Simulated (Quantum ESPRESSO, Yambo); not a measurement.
# BaS (Fm-3m): Bethe-Salpeter spectra with Yambo, part 2 of 3

Wanted: excitons and ε₂ of BaS (Fm-3m).

Quantum ESPRESSO 7.5 and Yambo 5.3.0; PBE and many-body steps on it, plane waves. Known limits of the many-body steps: not at the basis limit; bindings not settled in the k mesh.

So far. Step 4 (Screening and self-energy, 4×4×4 mesh, 310 bands …): The gap on the mesh goes from 2.10 eV to 3.51 eV, a correction of +1.41 eV. Step 5 (Excitons): The lowest state lies at 3.090 eV, 0.521 eV under the direct gap.

### 6. Levels from G0W0

This step: Bethe-Salpeter equation on PBE with G0W0 levels with spin-orbit coupling, plane waves, norm-conserving pseudopotentials.

Contents of bse5.in:

```
optics
bss
bse
em1s
dipoles
rim_cut
RandQpts= 1000000
RandGvec= 1 RL
Chimod= "HARTREE"
BSKmod= "SEX"
BSEmod= "resonant"
BSSmod= "d"
BSENGexx= 30 Ry
BSENGBlk= 6 Ry
% BSEQptR
 1 | 1 |
%
% BSEBands
 11 | 22 |
%
% BEnRange
 0 | 7 | eV
%
% BDmRange
 0.1 | 0.1 | eV
%
BEnSteps= 141
% BLongDir
 1 | 0 | 0 |
%
% BndsRnXs
 1 | 152 |
%
NGsBlkXs= 6 Ry
% LongDrXs
 1 | 1 | 1 |
%
KfnQPdb= "E < ./gw2/ndb.QP"
WRbsWF
```

Command:

```sh
$ OMP_NUM_THREADS=2 mpirun -n 2 yambo -F bse5.in -J bse5,bse4_W -C bse5 > bse5.log
```

What it wrote:

```text
 Yambo, version 5.3.0

 [02] CORE Variables Setup
 =========================

  [... cell, symmetries and grids as in the set-up ...]

  [02.05] Energies & Occupations
  ==============================

  [X] === General ===
  [X] Electronic Temperature                        :  0.000000  0.000000 [eV K]
  [X] Bosonic    Temperature                        :  0.000000  0.000000 [eV K]
  [X] Finite Temperature mode                       : no
  [X] El. density                                   :  0.24558E+24 [cm-3]
  [X] Fermi Level                                   :  5.942697 [eV]

  [X] === Gaps and Widths ===
  [X] Conduction Band Min                           :  2.099342 [eV]
  [X] Valence Band Max                              :  0.000000 [eV]
  [X] Filled Bands                                  :  16
  [X] Empty Bands                                   :   17  310
  [X] Direct Gap                                    :  2.188624 [eV]
  [X] Direct Gap localized at k                     :   7
  [X] Indirect Gap                                  :  2.099342 [eV]
  [X] Indirect Gap between kpts                     :   1   7
  [X] Last valence band width                       :  1.088787 [eV]
  [X] 1st conduction band width                     :  3.430294 [eV]

 [03] Transferred momenta grid and indexing
 ==========================================

 IBZ Q-points                                      :   8
 BZ  Q-points                                      :   64

 K/Q-points units:
 rlu = crystal or reduced units; cc = cartesian coordinates; iku = interal k-units

 Q [1]          [rlu]:  0.000000  0.000000  0.000000
 Q [2]          [rlu]:  0.74313E-17  0.74313E-17  0.25000
 Q [3]          [rlu]: -0.14863E-16 -0.14863E-16 -0.50000
[...]
[K+QP] Conduction Band Min                        :  3.507140 [eV]
  [K+QP] Valence Band Max                           : -0.602862E-4 [eV]
  [K+QP] Filled Bands                               :  16
  [K+QP] Empty Bands                                :   17  310
  [K+QP] Direct Gap                                 :  3.610918 [eV]
  [K+QP] Direct Gap localized at k                  :   7
  [K+QP] Indirect Gap                               :  3.507200 [eV]
  [K+QP] Indirect Gap between kpts                  :   1   7
  [K+QP] Last valence band width                    :  1.152090 [eV]
  [K+QP] 1st conduction band width                  :  3.668497 [eV]

  [coarse-grid] Minimum Bare Gap        [ev]:  2.099342
  [coarse-grid] Minimum Gap Correction  [ev]:  1.407858

  Eqp @ K [1]
  -26.07020 -26.07020 -12.57200 -12.57200 -10.51430 -10.51430 -10.51430 -10.51430
   -10.3929     -10.3929    -0.155101    -0.155105      0.00000    -0.674632E-4 -0.978353E-4 -0.602862E-4
   4.894839  4.894829  5.478455  5.478427  5.478465  5.478488  5.545228  5.545228
[...]
Eqp @ K [2]
[...]
Eqp @ K [3]
[...]
Eqp @ K [4]
[...]
Eqp @ K [5]
[...]
[... 2 further k-points ...]
  Eqp @ K [8]
[...]
5.779919  5.779912  5.803701  5.803699  8.152650  8.152655  8.734590  8.734590
    9.39857   9.39857  11.39291  11.39291  12.26628  12.26628  12.45812  12.45812

 [06] Dipoles
 ============

  [06.01] Setup: observables and procedures
  =========================================

  [WARNING] [r,Vnl^pseudo] included in position and velocity dipoles.

  [WARNING] In case H contains other non local terms, these are neglected

 [07] Static Dielectric Matrix
 =============================

    [08.01.05.02] Main kernel loop
    ==============================

    [08.01.05.03] Wave-Function Phases
    ==================================

    [BSE] WF phases found       :  19.01042 [o/o]

   [08.01.06] BSE solver(s) @q1
   ============================

   [08.01.07] Diago Solver @q1
   ===========================

 [11] Game Over & Game summary
```

Numbers from this step:

| Item | Value |
| --- | --- |
| transitions in the window | 2304 |
| direct gap of the transition levels | 3.611 eV |
| lowest state | 3.098 eV |
| first strong exciton (over a fiftieth of the strongest listed) | 3.104 eV |
| binding of the lowest state below the direct gap | 0.5131 eV |
| Coulomb term of one mesh cell | 0.5356 eV |

The binding is 0.96 times the screened Coulomb term of one mesh cell (0.54 eV), so it is not shown settled.

The lowest state lies at 3.098 eV, 0.513 eV under the direct gap.

The ε₂ has structure finer than the step of the table below, so its rows give means over 0.2 eV, whole bins alone (the curve runs from 0 to 7 eV). Peaks (eV: height): BSE 3.25: 4.26, 4.05: 5.17, 4.45: 3.23, 5.05: 8.08, 5.80: 8.24, 6.85: 10.3; no electron-hole interaction 3.65: 2.67, 4.45: 3.67, 5.60: 7.62, 6.30: 7.43.

Field along x; broadening 0.1 eV; transition window only. Limits: finite bands, cutoff and mesh; exciton not shown settled in the k mesh. The ε₂ by photon energy; means over each step:

| photon energy (eV) | BSE | no electron-hole interaction |
| --- | --- | --- |
| 0.2 | 0.0263 | 0.0185 |
| 0.4 | 0.0289 | 0.0200 |
| 0.6 | 0.0320 | 0.0217 |
| 0.8 | 0.0357 | 0.0237 |
| 1.0 | 0.0403 | 0.0260 |
| 1.2 | 0.0458 | 0.0287 |
| 1.4 | 0.0529 | 0.0319 |
| 1.6 | 0.0620 | 0.0358 |
| 1.8 | 0.0744 | 0.0406 |
| 2.0 | 0.0919 | 0.0467 |
| 2.2 | 0.119 | 0.0546 |
| 2.4 | 0.164 | 0.0655 |
| 2.6 | 0.255 | 0.0812 |
| 2.8 | 0.508 | 0.106 |
| 3.0 | 1.81 | 0.152 |
| 3.2 | 3.95 | 0.258 |
| 3.4 | 2.27 | 0.678 |
| 3.6 | 1.22 | 2.28 |
| 3.8 | 2.38 | 2.04 |
| 4.0 | 4.58 | 0.843 |
| 4.2 | 2.51 | 1.16 |
| 4.4 | 2.83 | 3.15 |
| 4.6 | 2.40 | 2.72 |
| 4.8 | 2.37 | 1.73 |
| 5.0 | 6.46 | 1.80 |
| 5.2 | 3.65 | 1.19 |
| 5.4 | 1.75 | 2.53 |
| 5.6 | 2.97 | 6.26 |
| 5.8 | 7.24 | 2.66 |
| 6.0 | 4.00 | 1.75 |
| 6.2 | 1.69 | 4.86 |
| 6.4 | 2.32 | 6.26 |
| 6.6 | 4.80 | 2.77 |
| 6.8 | 9.24 | 2.11 |

### 7. Beyond Tamm-Dancoff

This step: Bethe-Salpeter equation on PBE with a scissors shift with spin-orbit coupling, plane waves, norm-conserving pseudopotentials.

bse6.in, as its differences from bse5.in of step 6:

```diff
@@ -10,3 +10,3 @@
 BSKmod= "SEX"
-BSEmod= "resonant"
+BSEmod= "coupling"
 BSSmod= "d"
@@ -18,3 +18,3 @@
 % BSEBands
- 11 | 22 |
+ 13 | 22 |
 %
@@ -37,3 +37,5 @@
 %
-KfnQPdb= "E < ./gw2/ndb.QP"
+% KfnQP_E
+ 1.422 | 1.0 | 1.0 |
+%
 WRbsWF
```

Command:

```sh
$ OMP_NUM_THREADS=2 mpirun -n 2 yambo -F bse6.in -J bse6,bse4_W -C bse6 > bse6.log
```

What it wrote:

```text
 Yambo, version 5.3.0

 [02] CORE Variables Setup
 =========================

  [... cell, symmetries and grids as in the set-up ...]

  [02.05] Energies & Occupations
  ==============================

  [X] === General ===
  [X] Electronic Temperature                        :  0.000000  0.000000 [eV K]
  [X] Bosonic    Temperature                        :  0.000000  0.000000 [eV K]
  [X] Finite Temperature mode                       : no
  [X] El. density                                   :  0.24558E+24 [cm-3]
  [X] Fermi Level                                   :  5.942697 [eV]

  [X] === Gaps and Widths ===
  [X] Conduction Band Min                           :  2.099342 [eV]
  [X] Valence Band Max                              :  0.000000 [eV]
  [X] Filled Bands                                  :  16
  [X] Empty Bands                                   :   17  310
  [X] Direct Gap                                    :  2.188624 [eV]
  [X] Direct Gap localized at k                     :   7
  [X] Indirect Gap                                  :  2.099342 [eV]
  [X] Indirect Gap between kpts                     :   1   7
  [X] Last valence band width                       :  1.088787 [eV]
  [X] 1st conduction band width                     :  3.430294 [eV]

 [03] Transferred momenta grid and indexing
 ==========================================

 IBZ Q-points                                      :   8
 BZ  Q-points                                      :   64

 K/Q-points units:
 rlu = crystal or reduced units; cc = cartesian coordinates; iku = interal k-units

 Q [1]          [rlu]:  0.000000  0.000000  0.000000
 Q [2]          [rlu]:  0.74313E-17  0.74313E-17  0.25000
 Q [3]          [rlu]: -0.14863E-16 -0.14863E-16 -0.50000
[...]
[K+QP] Valence Band Max                           :  0.000000 [eV]
  [K+QP] Filled Bands                               :  16
  [K+QP] Empty Bands                                :   17  310
  [K+QP] Direct Gap                                 :  3.610624 [eV]
  [K+QP] Direct Gap localized at k                  :   7
  [K+QP] Indirect Gap                               :  3.521342 [eV]
  [K+QP] Indirect Gap between kpts                  :   1   7
  [K+QP] Last valence band width                    :  1.088787 [eV]
  [K+QP] 1st conduction band width                  :  3.430294 [eV]

  [coarse-grid] Minimum Bare Gap        [ev]:  2.099342
  [coarse-grid] Minimum Gap Correction  [ev]:  1.422000

  Eqp @ K [1]
  -26.05607 -26.05607 -12.55788 -12.55788 -10.50018 -10.50018 -10.50018 -10.50018
   -10.379      -10.379     -0.14097     -0.14097     -0.10771E-08 -0.10609E-08 -0.17306E-09   0.0000
   5.004354  5.004354  5.258973  5.258973  5.258973  5.258973  5.325713  5.325713
[...]
Eqp @ K [2]
[...]
Eqp @ K [3]
[...]
Eqp @ K [4]
[...]
Eqp @ K [5]
[...]
[... 2 further k-points ...]
  Eqp @ K [8]
[...]
5.659682  5.659682  5.696302  5.696302  7.702554  7.702554  8.284489  8.284489
    8.94847   8.94847  10.94281  10.94281  11.81618  11.81618  12.00802  12.00802

 [06] Dipoles
 ============

  [06.01] Setup: observables and procedures
  =========================================

  [WARNING] [r,Vnl^pseudo] included in position and velocity dipoles.

  [WARNING] In case H contains other non local terms, these are neglected

 [07] Static Dielectric Matrix
 =============================

    [08.01.05.02] Main kernel loop
    ==============================

    [08.01.05.03] Wave-Function Phases
    ==================================

    [BSE] WF phases found       :  19.42708 [o/o]

   [08.01.06] BSE solver(s) @q1
   ============================

   [08.01.07] Diago Solver @q1
   ===========================

   [WARNING] Parallel non-herm diag not yet implemented. Switching to LK

 [11] Game Over & Game summary
```

Numbers from this step:

```
transitions in the window                                      : 1536
direct gap of the transition levels                            : 3.611 eV
lowest state                                                   : 3.104 eV
first strong exciton (over a fiftieth of the strongest listed) : 3.109 eV
binding of the lowest state below the direct gap               : 0.5069 eV
Coulomb term of one mesh cell                                  : 0.5356 eV
```

The binding is 0.95 times the screened Coulomb term of one mesh cell (0.54 eV), so it is not shown settled.

The lowest state lies at 3.104 eV, 0.507 eV under the direct gap.

### 8. Finite momentum (q 2)

bse7.in, as its differences from bse6.in of step 7:

```diff
@@ -10,3 +10,3 @@
 BSKmod= "SEX"
-BSEmod= "coupling"
+BSEmod= "resonant"
 BSSmod= "d"
@@ -15,3 +15,3 @@
 % BSEQptR
- 1 | 1 |
+ 2 | 2 |
 %
```

Command:

```sh
$ OMP_NUM_THREADS=2 mpirun -n 2 yambo -F bse7.in -J bse7,bse4_W -C bse7 > bse7.log
```

What it wrote:

```text
 Yambo, version 5.3.0

 [02] CORE Variables Setup
 =========================

  [... cell, symmetries and grids as in the set-up ...]

  [02.05] Energies & Occupations
  ==============================

  [X] === General ===
  [X] Electronic Temperature                        :  0.000000  0.000000 [eV K]
  [X] Bosonic    Temperature                        :  0.000000  0.000000 [eV K]
  [X] Finite Temperature mode                       : no
  [X] El. density                                   :  0.24558E+24 [cm-3]
[...]
8.94847   8.94847  10.94281  10.94281  11.81618  11.81618  12.00802  12.00802

 [06] Dipoles
 ============

  [06.01] Setup: observables and procedures
  =========================================

  [WARNING] [r,Vnl^pseudo] included in position and velocity dipoles.

  [WARNING] In case H contains other non local terms, these are neglected

 [07] Static Dielectric Matrix
 =============================

    [08.01.05.02] Main kernel loop
    ==============================

   [08.01.06] BSE solver(s) @q2
   ============================

   [08.01.07] Diago Solver @q2
   ===========================

 [11] Game Over & Game summary
```

Numbers from this step:

- transitions in the window: 1536
- lowest state: 3.651 eV
- first strong exciton (over a fiftieth of the strongest listed): 3.652 eV

The lowest state lies at 3.651 eV.

### 9. Finite momentum (q 3)

bse8.in, as its differences from bse7.in of step 8:

```diff
@@ -15,3 +15,3 @@
 % BSEQptR
- 2 | 2 |
+ 3 | 3 |
 %
```

Command:

```sh
$ OMP_NUM_THREADS=2 mpirun -n 2 yambo -F bse8.in -J bse8,bse4_W -C bse8 > bse8.log
```

What it wrote:

```text
 Yambo, version 5.3.0

 [02] CORE Variables Setup
 =========================

  [... cell, symmetries and grids as in the set-up ...]

  [02.05] Energies & Occupations
  ==============================

  [X] === General ===
  [X] Electronic Temperature                        :  0.000000  0.000000 [eV K]
  [X] Bosonic    Temperature                        :  0.000000  0.000000 [eV K]
  [X] Finite Temperature mode                       : no
  [X] El. density                                   :  0.24558E+24 [cm-3]
[...]
8.94847   8.94847  10.94281  10.94281  11.81618  11.81618  12.00802  12.00802

 [06] Dipoles
 ============

  [06.01] Setup: observables and procedures
  =========================================

  [WARNING] [r,Vnl^pseudo] included in position and velocity dipoles.

  [WARNING] In case H contains other non local terms, these are neglected

 [07] Static Dielectric Matrix
 =============================

    [08.01.05.02] Main kernel loop
    ==============================

   [08.01.06] BSE solver(s) @q3
   ============================

   [08.01.07] Diago Solver @q3
   ===========================

 [11] Game Over & Game summary
```

Numbers from this step:

- transitions in the window: 1536
- lowest state: 4.023 eV
- first strong exciton (over a fiftieth of the strongest listed): 4.055 eV

The lowest state lies at 4.023 eV.

The ε₂ has structure finer than the step of the table below, so its rows give means over 0.2 eV, whole bins alone (the curve runs from 0 to 7 eV). Peaks (eV: height): BSE 4.90: 0.758, 5.75: 1.50, 6.30: 0.984; no electron-hole interaction 5.55: 0.892, 6.20: 1.26, 6.85: 1.30.

Longitudinal response along q; broadening 0.1 eV; transition window only; momentum transfer q number 3. Limits: finite bands, cutoff and mesh; exciton not shown settled in the k mesh. ε₂ against photon energy; means over each step:

| photon energy (eV) | BSE | no electron-hole interaction |
| --- | --- | --- |
| 0.2 | 0.00286 | 0.00242 |
| 0.4 | 0.00307 | 0.00257 |
| 0.6 | 0.00329 | 0.00274 |
| 0.8 | 0.00355 | 0.00293 |
| 1.0 | 0.00384 | 0.00314 |
| 1.2 | 0.00417 | 0.00338 |
| 1.4 | 0.00454 | 0.00364 |
| 1.6 | 0.00497 | 0.00394 |
| 1.8 | 0.00548 | 0.00427 |
| 2.0 | 0.00607 | 0.00466 |
| 2.2 | 0.00678 | 0.00510 |
| 2.4 | 0.00763 | 0.00562 |
| 2.6 | 0.00869 | 0.00622 |
| 2.8 | 0.0100 | 0.00694 |
| 3.0 | 0.0118 | 0.00780 |
| 3.2 | 0.0143 | 0.00887 |
| 3.4 | 0.0180 | 0.0102 |
| 3.6 | 0.0248 | 0.0120 |
| 3.8 | 0.0420 | 0.0144 |
| 4.0 | 0.120 | 0.0181 |
| 4.2 | 0.194 | 0.0250 |
| 4.4 | 0.119 | 0.0463 |
| 4.6 | 0.134 | 0.127 |
| 4.8 | 0.426 | 0.0883 |
| 5.0 | 0.647 | 0.0759 |
| 5.2 | 0.608 | 0.142 |
| 5.4 | 0.367 | 0.514 |
| 5.6 | 0.790 | 0.804 |
| 5.8 | 1.30 | 0.361 |
| 6.0 | 0.661 | 0.558 |
| 6.2 | 0.746 | 1.18 |
| 6.4 | 0.761 | 0.883 |
| 6.6 | 0.735 | 0.748 |
| 6.8 | 0.704 | 1.20 |

### 10. RPA with local fields (no direct term)

Contents of bse9.in:

```
optics
bss
bse
em1s
dipoles
rim_cut
RandQpts= 1000000
RandGvec= 1 RL
Chimod= "HARTREE"
BSKmod= "HARTREE"
BSEmod= "resonant"
BSSmod= "h"
BSENGexx= 30 Ry
BSENGBlk= 6 Ry
% BSEQptR
 1 | 1 |
%
% BSEBands
 11 | 28 |
%
% BEnRange
 0 | 9 | eV
%
% BDmRange
 0.1 | 0.1 | eV
%
BEnSteps= 181
% BLongDir
 1 | 0 | 0 |
%
% BndsRnXs
 1 | 152 |
%
NGsBlkXs= 6 Ry
% LongDrXs
 1 | 1 | 1 |
%
% KfnQP_E
 1.422 | 1.0 | 1.0 |
%
BSHayTrs= -0.02
```

Command:

```sh
$ OMP_NUM_THREADS=2 mpirun -n 2 yambo -F bse9.in -J bse9,bse4_W -C bse9 > bse9.log
```

What it wrote:

```text
 Yambo, version 5.3.0

 [02] CORE Variables Setup
 =========================

  [... cell, symmetries and grids as in the set-up ...]

  [02.05] Energies & Occupations
  ==============================

  [X] === General ===
  [X] Electronic Temperature                        :  0.000000  0.000000 [eV K]
  [X] Bosonic    Temperature                        :  0.000000  0.000000 [eV K]
  [X] Finite Temperature mode                       : no
  [X] El. density                                   :  0.24558E+24 [cm-3]
[...]
[08.02] BSE solver(s) @q1
  =========================

  [08.03] Haydock Solver in the optics basis @q1 using the hermitian scheme
  =========================================================================

  Accuracy (requested)      : -0.020000 [o/o]

  [WARNING] [EPS_extend] Possible inaccuracy in the EPS prolungation

  [WARNING] [EPS_extend] Possible inaccuracy in the EPS prolungation

  [WARNING] [EPS_extend] Possible inaccuracy in the EPS prolungation

[...]
[WARNING] [EPS_extend] Possible inaccuracy in the EPS prolungation

  [WARNING] [EPS_extend] Possible inaccuracy in the EPS prolungation
  Iterations                :  102

 [11] Game Over & Game summary
```

This step gave:

```
transitions in the window           : 4608
direct gap of the transition levels : 3.611 eV
```

The ε₂ has structure finer than the step of the table below, so its rows give means over 0.25 eV, whole bins alone (the curve runs from 0 to 9 eV). Peaks (eV: height): BSE 4.450: 3.03, 5.550: 5.45, 6.250: 6.76, 6.950: 6.73, 7.250: 6.35, 7.500: 6.67, 8.200: 8.29; no electron-hole interaction 4.400: 3.81, 5.500: 7.68, 6.250: 8.64, 6.850: 9.33, 7.200: 7.53, 7.500: 7.35, 8.150: 7.92.

Field along x; broadening 0.1 eV; transition window only. Limits: finite bands, cutoff and mesh. The ε₂ by photon energy; means over each step:

| photon energy (eV) | BSE | no electron-hole interaction |
| --- | --- | --- |
| 0.25 | 0.0216 | 0.0249 |
| 0.50 | 0.0236 | 0.0274 |
| 0.75 | 0.0260 | 0.0302 |
| 1.00 | 0.0287 | 0.0336 |
| 1.25 | 0.0321 | 0.0377 |
| 1.50 | 0.0361 | 0.0428 |
| 1.75 | 0.0413 | 0.0493 |
| 2.00 | 0.0480 | 0.0578 |
| 2.25 | 0.0572 | 0.0695 |
| 2.50 | 0.0706 | 0.0868 |
| 2.75 | 0.0927 | 0.115 |
| 3.00 | 0.136 | 0.173 |
| 3.25 | 0.265 | 0.348 |
| 3.50 | 1.11 | 1.52 |
| 3.75 | 1.90 | 2.34 |
| 4.00 | 0.791 | 1.01 |
| 4.25 | 1.56 | 2.28 |
| 4.50 | 2.47 | 2.94 |
| 4.75 | 0.963 | 1.13 |
| 5.00 | 1.78 | 2.09 |
| 5.25 | 1.94 | 2.96 |
| 5.50 | 4.27 | 5.93 |
| 5.75 | 2.21 | 2.39 |
| 6.00 | 2.38 | 3.48 |
| 6.25 | 6.09 | 7.76 |
| 6.50 | 3.74 | 4.49 |
| 6.75 | 3.49 | 6.66 |
| 7.00 | 5.99 | 6.52 |
| 7.25 | 5.61 | 6.61 |
| 7.50 | 5.98 | 6.67 |
| 7.75 | 4.92 | 5.24 |
| 8.00 | 5.84 | 6.84 |
| 8.25 | 7.07 | 6.37 |
| 8.50 | 4.49 | 4.98 |
| 8.75 | 4.34 | 5.33 |

[end of part 2 of 3]

[Paths, hosts, dates, memory and timing lines, banners, echoed tables and standing remarks are left out of the program output.]

[Logs are printed without paths, hosts, clocks, repeated set-up lines and the standing remarks that a program may print on its own settings, such as how far it seeks lower states.]

[Runs of the session that timed out or met a known fault of the program may be left out.]

[Hosts, paths, dates, database ids (printed as entryN), source tags and the programs' standing remarks are cut or masked in the printed files.]
